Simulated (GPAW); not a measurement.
```
A GW chain in GPAW: GeAs (P-1)
1.0
     3.78765    0.00000    0.00000
     1.88800    8.25533    0.00000
     0.00440    2.58536    9.47672
Ge As
6 6
Direct
  0.26012 0.47968 0.20910
  0.73988 0.52032 0.79090
  0.36822 0.26157 0.08083
  0.63178 0.73843 0.91917
  0.93181 0.13502 0.40941
  0.06819 0.86498 0.59059
  0.66232 0.67574 0.17752
  0.33768 0.32426 0.82248
  0.96077 0.07493 0.17438
  0.03923 0.92507 0.82562
  0.34634 0.30657 0.45300
  0.65366 0.69343 0.54700
# method: DFT, LDA, plane waves, PAW (and 1 further level or step)
# program: GPAW 26.7.0
# settings of one run: cutoff 450 eV, GPAW PAW setups 1.2.1 data release, 4×2×2 k-mesh, nbands 247
# cost: 4 runs, 5.3 min in all on 8 MPI ranks of Arm Neoverse V2, shared host (the runs of this entry)
# notes: The cell and positions are those that the Materials Project relaxed with its own functionals (PBE, PBE+U or r2SCAN), kept fixed. Limits: no spin-orbit coupling. Bands and cutoff are finite, so the gap is not at the basis limit. The miss can reach some tenths of an eV and take either sign; the mesh is an error of its own. The 4×2×2 mesh is coarse for this cell, which bears on the long-range parts of exchange and screening.
# LDA gap: 0.44 eV, direct
# G0W0 gap on the mesh: 0.95 eV
# GW settings: 4×2×2 mesh, 237 bands, screening to 50 eV, Godby-Needs plasmon pole
# known limits: not at the basis limit; no spin-orbit coupling; coarse k mesh
```

[Paths, hosts, dates, memory and timing lines, banners, echoed tables and standing remarks are left out of the program output.]

[Logs are printed without paths, hosts, clocks, repeated set-up lines and the standing remarks that a program may print on its own settings, such as how far it seeks lower states.]

[Runs of the session that timed out or met a known fault of the program may be left out.]

[Hosts, paths, dates, database ids (printed as entryN), source tags and the programs' standing remarks are cut or masked in the printed files.]
